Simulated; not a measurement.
# Bilayer BN: surface electronic structure, part 3 of 3

How far below the vacuum do the levels of bilayer BN lie, and where along the normal do they sit?

DFT, PBEsol, plane-wave PAW, default files, scalar-relativistic.

So far: The starting structure; The crystal that the slab is cut from; Relaxation; Layer-resolved bands, DOS and potential.

The database entry behind the starting cell differs from later determinations by our own check (about 0.3 % short, minor phase), so it need not match the best structure at ambient conditions.

## 4. Layer-resolved bands, DOS and potential (continued)

The intensity has structure finer than the step of the table below, so its rows give means over 1 eV, whole bins alone (the curve runs from -19.5 to 1.44 eV). Peaks (eV: height): N K -8.2: 54.5, -4.2: 99.9, -1.6: 85.7; N K, E along x -8.2: 81.3, -4.2: 116; N K, E along y -8.2: 81.3, -4.2: 116; N K, E along z -0.7: 214; B K -14.6: 65.1, -8.1: 34.5, -4.2: 99.9.

Shapes are the site's partial DOS without matrix elements, which overweights lines from ligand s bands. Table of intensity by emission energy less the core level's binding energy, zero at the valence-band maximum; means over each step; 7 of 8 lines; values in % of the unpolarised maximum:

| emission energy less the core level's binding energy (eV) | N K | N K, E along x | N K, E along y | N K, E along z | B K | B K, E along x | B K, E along y |
| --- | --- | --- | --- | --- | --- | --- | --- |
| -18 | 0.702 | 1.00 | 1.00 | 0.103 | 6.57 | 9.69 | 9.69 |
| -17 | 1.78 | 2.61 | 2.61 | 0.124 | 19.7 | 29.3 | 29.3 |
| -16 | 2.74 | 4.05 | 4.05 | 0.140 | 36.3 | 54.3 | 54.3 |
| -15 | 2.66 | 3.90 | 3.90 | 0.161 | 57.1 | 85.5 | 85.5 |
| -14 | 1.46 | 2.09 | 2.09 | 0.187 | 43.5 | 65.1 | 65.1 |
| -13 | 0.932 | 1.29 | 1.29 | 0.224 | 9.75 | 14.5 | 14.5 |
| -12 | 1.12 | 1.54 | 1.54 | 0.279 | 3.67 | 5.38 | 5.38 |
| -11 | 1.79 | 2.51 | 2.51 | 0.359 | 2.51 | 3.59 | 3.59 |
| -10 | 4.33 | 6.26 | 6.26 | 0.484 | 2.99 | 4.25 | 4.25 |
| -9 | 25.6 | 38.0 | 38.0 | 0.710 | 12.2 | 17.9 | 17.9 |
| -8 | 50.5 | 75.2 | 75.2 | 1.15 | 30.5 | 45.2 | 45.2 |
| -7 | 41.8 | 61.5 | 61.5 | 2.40 | 23.0 | 33.0 | 33.0 |
| -6 | 49.5 | 67.2 | 67.2 | 14.0 | 34.8 | 40.5 | 40.5 |
| -5 | 69.0 | 82.7 | 82.7 | 41.7 | 64.4 | 63.4 | 63.4 |
| -4 | 94.0 | 105 | 105 | 72.4 | 94.9 | 91.8 | 91.8 |
| -3 | 80.1 | 75.0 | 75.0 | 90.4 | 73.0 | 58.1 | 58.1 |
| -2 | 75.5 | 52.2 | 52.2 | 122 | 57.3 | 36.5 | 36.5 |
| -1 | 72.9 | 15.6 | 15.6 | 188 | 34.7 | 9.99 | 9.99 |
| 0 | 33.7 | 2.14 | 2.14 | 96.7 | 6.72 | 1.37 | 1.37 |

Window up to 10.4 eV. Shell moments, by row:

| element | shell | occupied states an atom | centre of occupied part (eV) | rms width of occupied part (eV) | centre up to the window's top (eV) | rms width up to the window's top (eV) |
| --- | --- | --- | --- | --- | --- | --- |
| N | 2s | 1.147 | -14.69 | 2.771 | -10.96 | 8.966 |
| N | 2p | 4.185 | -4.288 | 2.807 | -3.121 | 4.443 |
| B | 2s | 0.6233 | -10.74 | 5.015 | -4.895 | 9.987 |
| B | 2p | 1.981 | -7.505 | 5.347 | -1.29 | 8.191 |

The spectra weight each projected shell by its atomic cross section (Dirac–Hartree–Slater) and angular factor, for unpolarised light with the analyser at 54.7° from the beam. Broadening, on top of any smearing of the DOS itself: a Gaussian of 0.3 eV and a Lorentzian of 0.1 eV plus 0.05 times the binding energy (full widths), Fermi edge at 77 K. Each atom is damped by exp[−depth/(λ cos θ)], θ = 45° from the normal, λ from the universal curve. Curves are cut 10 eV under the photon energy, above any shell that the free atom's threshold puts out of reach, or at the lower edge of the window: 11.2 eV at 21.2 eV, 19.5 eV at 150 eV, 19.5 eV at 1486.7 eV, 19.5 eV at 5414.7 eV and 19.5 eV at 5950 eV. Dipole terms alone, which is rough above 3 keV; no background, satellites or final-state effects.

How the area divides among the shells (%):

| shell | 21.2 eV | 150 eV | 1486.7 eV | 5414.7 eV | 5950 eV |
| --- | --- | --- | --- | --- | --- |
| N 2s | 0.0 | 33.2 | 75.8 | 86.1 | 86.5 |
| N 2p | 83.6 | 55.4 | 13.4 | 4.2 | 3.8 |
| B 2s | 1.9 | 7.6 | 10.2 | 9.6 | 9.5 |
| B 2p | 14.6 | 3.7 | 0.6 | 0.1 | 0.1 |

Cross sections used, in Mb an electron:

| shell | 21.2 eV | 150 eV | 1486.7 eV | 5414.7 eV | 5950 eV |
| --- | --- | --- | --- | --- | --- |
| N 2s | - | 0.12 | 5.8e-4 | 1.4e-5 | 1.0e-5 |
| N 2p | 3.1 | 0.053 | 2.8e-5 | 1.8e-7 | 1.2e-7 |
| B 2s | 0.80 | 0.050 | 1.4e-4 | 2.8e-6 | 2.1e-6 |
| B 2p | 1.6 | 0.0076 | 2.4e-6 | 1.4e-8 | 9.2e-9 |

Regions along c: top from 10.0 to 14.8 Å, middle from 8.3 to 10.0 Å. The middle region lies between layers and holds no atom.

States with weight above 0.08 nearest the zero at K of the zone, within the window kept, -5.8 to 8.2 eV (levels that the program groups as degenerate share a row):

| E (eV) | weight, total | weight, top | weight, middle |
| --- | --- | --- | --- |
| 0.00 | 2.00 | 0.89 | 0.20 |
| 4.72 | 2.00 | 0.83 | 0.33 |

States with weight above 0.08 nearest the zero at Γ of the zone, within the window kept, -5.8 to 8.2 eV (levels that the program groups as degenerate share a row):

| E (eV) | weight, total | weight, top | weight, middle |
| --- | --- | --- | --- |
| -4.71 | 1.00 | 0.45 | 0.09 |
| -1.28 | 2.00 | 0.99 | 0.02 |
| -1.25 | 2.00 | 0.99 | 0.02 |
| 4.92 | 1.00 | 0.37 | 0.15 |
| 5.52 | 1.00 | 0.41 | 0.01 |
| 6.22 | 1.00 | 0.06 | 0.07 |
| 7.71 | 1.00 | 0.23 | 0.24 |
| 7.73 | 1.00 | 0.16 | 0.01 |

States with weight above 0.08 nearest the zero at M of the zone, within the window kept, -5.8 to 8.2 eV (levels that the program groups as degenerate share a row):

| E (eV) | weight, total | weight, top | weight, middle |
| --- | --- | --- | --- |
| -4.12 | 1.00 | 0.49 | 0.01 |
| -4.08 | 1.00 | 0.49 | 0.01 |
| -1.19 | 1.00 | 0.43 | 0.14 |
| -0.62 | 1.00 | 0.46 | 0.08 |
| 4.42 | 1.00 | 0.38 | 0.23 |
| 5.18 | 1.00 | 0.43 | 0.13 |

The largest force component on a free atom is 0.036 eV/Å, a little over the usual target of 0.03 eV/Å.

## 5. Summary of results

- ionisation potential: 5.91 eV
- electron affinity (Kohn–Sham): 1.53 eV

The valence top of bilayer BN lies 5.91 eV below the vacuum and the lowest empty level 1.53 eV. The gap on the path is indirect, from a point between K and Γ to M. The scalar-relativistic gap is 0.19 eV wider than in the crystal as given, the usual direction, since the bands that disperse along the stacking narrow in few sheets; relaxation of the sheet may add to it. At 21.2 eV the valence spectrum has its highest listed peaks within 10.8 eV at 0.7 eV (N 2p), 1.5 eV (N 2p), 2.8 eV (N 2p), 3.6 eV (N 2p) and 4.2 eV (N 2p). At 1486.7 eV the valence spectrum has its highest listed peaks within 13 eV at 4.2 eV (N 2p), 5.3 eV (mixed, N 2p leading), 5.9 eV (mixed, N 2s leading), 6.8 eV (mixed, N 2s leading) and 8.1 eV (mixed, B 2s leading), and the deeper N 2s line at 14.6 eV is higher still. The shell named is the one with most of the intensity, cross sections included, not always the one with most states there. In the main run, from 1486.7 eV towards hard X-rays the N 2s share grows by 11 points, as its cross section falls more slowly with photon energy than those of the shells it gains on. The in-plane lattice is the parent's, not this functional's own, and band edges are sensitive to such strain. Where the k-mesh misses a band edge that the path finds, ionisation potential and affinity are moved to the path's edges (step: bands). The affinity uses the Kohn–Sham gap, which is too small, so the true affinity is lower and the true ionisation potential usually higher.

Measured cost of the runs behind these results (BN, 4 atoms, cutoff 420 eV), all on 4 threads of Intel Xeon Platinum 8488C (Sapphire Rapids), shared host:

| run | level | k-mesh | dense mesh | wall time |
| --- | --- | --- | --- | --- |
| SCF, fields at the nuclei and DOS | PBEsol | 12×12×4 | 18×18×6 | 2.5 s |
| relaxation of atoms | PBEsol+D3(BJ) | 12×12×1 | – | 1.1 s |
| SCF, states at listed k-points, fields at the nuclei and DOS | PBEsol | 12×12×1 | – | 1.4 s |

[Hosts, paths, dates, database ids (printed as entryN), source tags and the programs' standing remarks are cut or masked in the printed files.]

[Maps of the electrostatic potential energy from the program leave out the sawtooth potential of an applied field or a dipole correction, so their vacuum need not be flat; work functions include it.]
